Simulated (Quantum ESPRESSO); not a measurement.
# Moments of EuAl2Si2 from a parallel start

Wanted: the size of the moments of EuAl2Si2 in the parallel state.

Program: Quantum ESPRESSO 7.5. Level of theory: PBE with U = 3.6 eV on Eu f (atomic projectors); plane waves with SSSP 1.3 efficiency PBE potentials, no spin-orbit coupling. Results are calculated unless marked as measured.

Most raw output is cut from this account.

### Step 1. Starting point

It takes space group P-3m1 (No. 164, trigonal). The conventional cell has a = 4.181 Å, b = 4.181 Å, c = 7.259 Å, α = 90.00°, β = 90.00°, γ = 120.00°. Eu has 6 Si at 3.07 Å nearest. Nearest to Al lie 4 Si at 2.54 to 2.67 Å. Si has 4 Al at 2.54 to 2.67 Å and 3 Eu at 3.07 Å nearest. Farther neighbours are not listed.

Structure file:

```cif
data_structure
_symmetry_space_group_name_H-M 'P 1'
_symmetry_Int_Tables_number 1
_cell_length_a 4.1810
_cell_length_b 4.1810
_cell_length_c 7.2590
_cell_angle_alpha 90.000
_cell_angle_beta 90.000
_cell_angle_gamma 120.000
_cell_volume 109.89
loop_
_atom_site_label
_atom_site_type_symbol
_atom_site_fract_x
_atom_site_fract_y
_atom_site_fract_z
_atom_site_occupancy
Eu1 Eu 0.00000 0.00000 0.00000 1
Al2 Al 0.33333 0.66667 0.62980 1
Al3 Al 0.66667 0.33333 0.37020 1
Si4 Si 0.33333 0.66667 0.26170 1
Si5 Si 0.66667 0.33333 0.73830 1
```

The cell comes from the Crystallography Open Database.

The settings of this session are cheaper than careful work needs (see the inputs), so it shows what such settings give, not the properties of the crystal.

### Step 2. Run 1 (ferro +)

The signs are those of the starting moments on the seeded atoms, the atoms that are given a moment.

pw.in reads:

```
&CONTROL
  calculation = 'scf'
  prefix = 'pwscf'
  outdir = './tmp'
  pseudo_dir = './pseudo'
  disk_io = 'nowf'
  tprnfor = .true.
  tstress = .true.
/
&SYSTEM
  ibrav = 0
  celldm(1) = 8
  nat = 5
  ntyp = 3
  ecutwfc = 50
  nbnd = 28
  occupations = 'smearing'
  smearing = 'mp'
  degauss = 0.01469973
  nspin = 2
  starting_magnetization(1) = 0.4118
  starting_magnetization(2) = 0
  starting_magnetization(3) = 0
/
&ELECTRONS
  conv_thr = 1d-08
  electron_maxstep = 150
  mixing_beta = 0.7
/
ATOMIC_SPECIES
Eu    151.9640 Eu.paw.z_17.atompaw.wentzcovitch.v1.2.upf
Al     26.9815 Al.pbe-n-kjpaw_psl.1.0.0.UPF
Si     28.0850 Si.pbe-n-rrkjus_psl.1.0.0.UPF
CELL_PARAMETERS alat
   0.9876181158825    0.0000000000000    0.0000000000000
  -0.4938090579413    0.8553023775866    0.0000000000000
   0.0000000000000    0.0000000000000    1.7146902423323
ATOMIC_POSITIONS crystal
Eu      0.0000000000    0.0000000000    0.0000000000
Al      0.3333333333    0.6666666667    0.6298000000
Al      0.6666666667    0.3333333333    0.3702000000
Si      0.3333333333    0.6666666667    0.2617000000
Si      0.6666666667    0.3333333333    0.7383000000
K_POINTS automatic
8 8 4 0 0 0
HUBBARD {atomic}
U Eu-4f 3.6000
```

The run is started by

```
> OMP_NUM_THREADS=1 mpirun -n 4 pw.x -nk 4 -in pw.in > pw.out
```

Run time: 87 s. Hardware: 4 MPI ranks of Intel Xeon 6975P-C (Granite Rapids), shared host; peak memory 0.96 GiB; 5.8 min of CPU time.

Spin moment in the atom's sphere by atom:

| atom | spin moment in the atom's sphere (μB) |
| --- | --- |
| Eu1 | 6.81 |
| Al2 | -0.01 |
| Al3 | -0.01 |
| Si4 | -0.03 |
| Si5 | -0.03 |

This step gave:

* smearing term TS: -0.003913 eV
* pressure: -0.8675 GPa
* magnetization: 6.993 μB
* absolute magnetization: 7.223 μB
* final state: ferromagnetic

### Step 3. Start 2: no spin polarisation

pw.in, as its differences from that of step 2:

```diff
@@ -15,3 +15,3 @@
   ecutwfc = 50
-  nbnd = 28
+  nbnd = 24
   occupations = 'smearing'
@@ -19,6 +19,2 @@
   degauss = 0.01469973
-  nspin = 2
-  starting_magnetization(1) = 0.4118
-  starting_magnetization(2) = 0
-  starting_magnetization(3) = 0
 /
```

Elapsed: 98 s, on 4 MPI ranks; peak memory 0.74 GiB.

Numbers from this step:

```
smearing term TS : 0.07172 eV
pressure         : -2.787 GPa
final state      : non-magnetic (no spin polarisation)
```

### Step 4. What a mistake does

One input was spoiled on purpose, to see how the program answers.

pw.in, as its differences from that of step 3:

```diff
@@ -11,3 +11,2 @@
   ibrav = 0
-  celldm(1) = 8
   nat = 5
@@ -15,3 +14,3 @@
   ecutwfc = 50
-  nbnd = 24
+  nbnd = 28
   occupations = 'smearing'
@@ -19,2 +18,7 @@
   degauss = 0.01469973
+  nspin = 2
+  tot_magnetization = 400
+  starting_magnetization(1) = 0.4118
+  starting_magnetization(2) = 0
+  starting_magnetization(3) = 0
 /
@@ -22,3 +26,3 @@
   conv_thr = 1d-08
-  electron_maxstep = 150
+  electron_maxstep = 75
   mixing_beta = 0.7
@@ -29,6 +33,6 @@
 Si     28.0850 Si.pbe-n-rrkjus_psl.1.0.0.UPF
-CELL_PARAMETERS alat
-   0.9876181158825    0.0000000000000    0.0000000000000
-  -0.4938090579413    0.8553023775866    0.0000000000000
-   0.0000000000000    0.0000000000000    1.7146902423323
+CELL_PARAMETERS angstrom
+   4.1810000000    0.0000000000    0.0000000000
+  -2.0905000000    3.6208522132    0.0000000000
+   0.0000000000    0.0000000000    7.2590000000
 ATOMIC_POSITIONS crystal
```

Run time: 0.92 s. Hardware: 4 MPI ranks; peak memory 0.05 GiB.

The program refused the input before any cycle.

The program's message: “setup (1): too few spin up bands”

The fault put into the input: tot_magnetization larger than the electron count.

### Step 5. The states side by side

An order is kept where moments of 0.15 μB or more survive with the typed signs; meshes match where a doubled cell samples the same k points as the first cell.

Orders:

| start | final state | typed order kept | energy over the lowest (meV a seeded atom) | largest site moment (μB) | net moment (μB a cell of the first run) | mesh matched | CPU time (s) |
| --- | --- | --- | --- | --- | --- | --- | --- |
| ferro + | ferromagnetic | yes | 0 | 6.806 | 6.993 | yes | 345.2 |
| no spin polarisation | non-magnetic | - | 8487 | 0 | 0 | yes | 390.8 |

### Step 6. The lowest state again, with its states saved

pw.in, as its differences from that of step 4:

```diff
@@ -5,3 +5,3 @@
   pseudo_dir = './pseudo'
-  disk_io = 'nowf'
+  disk_io = 'low'
   tprnfor = .true.
@@ -11,2 +11,3 @@
   ibrav = 0
+  celldm(1) = 8
   nat = 5
@@ -14,3 +15,3 @@
   ecutwfc = 50
-  nbnd = 28
+  nbnd = 32
   occupations = 'smearing'
@@ -19,3 +20,2 @@
   nspin = 2
-  tot_magnetization = 400
   starting_magnetization(1) = 0.4118
@@ -26,3 +26,3 @@
   conv_thr = 1d-08
-  electron_maxstep = 75
+  electron_maxstep = 150
   mixing_beta = 0.7
@@ -33,6 +33,6 @@
 Si     28.0850 Si.pbe-n-rrkjus_psl.1.0.0.UPF
-CELL_PARAMETERS angstrom
-   4.1810000000    0.0000000000    0.0000000000
-  -2.0905000000    3.6208522132    0.0000000000
-   0.0000000000    0.0000000000    7.2590000000
+CELL_PARAMETERS alat
+   0.9876181158825    0.0000000000000    0.0000000000000
+  -0.4938090579413    0.8553023775866    0.0000000000000
+   0.0000000000000    0.0000000000000    1.7146902423323
 ATOMIC_POSITIONS crystal
```

Elapsed: 65 s, on 4 MPI ranks; peak memory 0.89 GiB.

Numbers from this step:

```yaml
smearing_term_ts: -0.003915 eV
pressure: -1.016 GPa
magnetization: 6.993 μB
absolute_magnetization: 7.223 μB
final_state: ferromagnetic
largest_moment: 6.806 μB
```

### Step 7. Projections on atomic orbitals

projwfc.x projects the saved states on orthogonalised atomic orbitals of the pseudopotential files.

Elapsed: 3.7 s, on 4 MPI ranks; peak memory 0.32 GiB; 14 s of CPU time.

| atom | moment in the sphere (μB) | Löwdin moment (μB) | Löwdin charge (e) |
| --- | --- | --- | --- |
| Eu1 | 6.806 | 7.062 | 16.676 |
| Al2 | -0.006 | 0.013 | 2.768 |
| Al3 | -0.006 | 0.013 | 2.768 |
| Si4 | -0.031 | -0.061 | 4.322 |
| Si5 | -0.031 | -0.061 | 4.322 |

### Step 8. Occupations of the corrected shells in the lowest state

Occupations of the Hubbard shells:

| block | type | shell | spin | electrons | occupation numbers |
| --- | --- | --- | --- | --- | --- |
| 1 | Eu | 4f | up | 6.855 | 0.968 0.968 0.978 0.984 0.984 0.986 0.987 |
| 1 | Eu | 4f | down | 0.0155 | 0.000 0.001 0.002 0.002 0.003 0.004 0.004 |

### Step 9. Results

| Property | Result |
| --- | --- |
| state found | ferromagnetic (from ferro +) |
| largest site moment | 6.81 μB |
| state without moments (under the same U) | 8487 meV a seeded atom higher |

Under a U the spinless run pays the Hubbard penalty of a partly filled shell, so its energy overstates what forming the moments gains. The largest moment reads 6.81 μB in the sphere and 7.06 μB by Löwdin projection; a site moment hangs on how space is shared out. No opposed start was run, so this says nothing of the order that the crystal takes. The 4f shell is half filled, so the spin-only picture is fair. The smearing is not Fermi–Dirac, so its width is no temperature. In another run degenerate orbitals of a corrected shell are partly filled, so under the U its energy may be too high.

[Logs and program files are shortened in this print: banners, set-up blocks, solver, clock and traceback lines can be left out without a mark of their own.]

[Logs are printed without paths, hosts, clocks, repeated set-up lines and the standing remarks that a program may print on its own settings, such as how far it seeks lower states.]

[Hosts, paths, dates, database ids (printed as entryN), source tags and the programs' standing remarks are cut or masked in the printed files.]

[Where a cell is said to come from a database of computed structures, the database is the Materials Project.]
